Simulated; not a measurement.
# Calculated records

```cif
data_alrh
_symmetry_space_group_name_H-M 'Pm-3m'
_symmetry_Int_Tables_number 221
_cell_length_a 2.9716
_cell_length_b 2.9716
_cell_length_c 2.9716
_cell_angle_alpha 90.000
_cell_angle_beta 90.000
_cell_angle_gamma 90.000
_cell_volume 26.24
loop_
_atom_site_label
_atom_site_type_symbol
_atom_site_symmetry_multiplicity
_atom_site_Wyckoff_symbol
_atom_site_fract_x
_atom_site_fract_y
_atom_site_fract_z
_atom_site_occupancy
Al1 Al 1 a 0.00000 0.00000 0.00000 1
Rh1 Rh 1 b 0.50000 0.50000 0.50000 1
_calc_subject 'AlRh (Pm-3m): coupling and resistivity against added charge'
_calc_method 'DFT PBEsol, scalar-relativistic, plane waves, PAW; PAW set soft_1'
_calc_program 'unnamed code'
_calc_settings_of_one_run 'cutoff 420 eV, 8×8×8 k-mesh, Methfessel-Paxton occupations, smearing width 0.2 eV, 12×12×12 scattering mesh, 2×2×2 q-mesh, PAW set soft 1'
_calc_cost '9 runs, 1.8 min in all on 4 threads of Intel Xeon Platinum 8375C at 2.90GHz (Ice Lake), shared host (the runs of this entry)'
_calc_notes 'The resistivity is not converged: the component that moves most changes by 75 % between the two finest meshes at 300 K. The cell is held at the neutral lattice, and the background stands in for dopants, which would also scatter. In the run quoted no mode is imaginary at the wavevectors of the 2×2×2 mesh; wavevectors off that mesh are interpolated. Only scattering by harmonic phonons counts; impurities, grain boundaries and thermal expansion are left out.'
_calc_run 'PBEsol, q 2×2×2, k 8×8×8, scattering 12×12×12'
_calc_coupling_constant_lambda '0.116'
_calc_log_mean_phonon_energy_omega_log '21.0 meV'
_calc_states_at_the_fermi_level '0.233 states/eV/spin/cell'
_calc_resistivity_at_300_k '5.97 μΩ cm'
_calc_drude_plasma_energy '4.39 eV'
_calc_resistivity_times_mean_free_path '18.9 × 10⁻¹⁶ Ω m²'
_calc_change_between_its_two_finest_scattering_meshes 'λ 16 %, resistivity at 300 K 75 %'
_calc_time_of_that_run '15 s'
_calc_minus_0p4_electrons_a_cell_n_e_f_lambda_rho_300_k '0.238 states/eV a spin, 0.0912, 2.84 μΩ cm'
_calc_minus_0p2_electrons_a_cell_n_e_f_lambda_rho_300_k '0.245 states/eV a spin, 0.0551, 3.89 μΩ cm'
_calc_minus_0p1_electrons_a_cell_n_e_f_lambda_rho_300_k '0.157 states/eV a spin, 0.0657, 4.28 μΩ cm'
_calc_plus_0_electrons_a_cell_n_e_f_lambda_rho_300_k '0.233 states/eV a spin, 0.116, 5.97 μΩ cm'
_calc_plus_0p1_electrons_a_cell_n_e_f_lambda_rho_300_k '0.415 states/eV a spin, 0.221, 9.70 μΩ cm'
_calc_plus_0p2_electrons_a_cell_n_e_f_lambda_rho_300_k '0.92 states/eV a spin, 0.478, 16.4 μΩ cm'
_calc_plus_0p4_electrons_a_cell_n_e_f_lambda_rho_300_k '0.843 states/eV a spin, 0.712, 21.7 μΩ cm'
```

[Logs are printed without paths, hosts, clocks, repeated set-up lines and the standing remarks that a program may print on its own settings, such as how far it seeks lower states.]

[Hosts, paths, dates, database ids (printed as entryN), source tags and the programs' standing remarks are cut or masked in the printed files.]
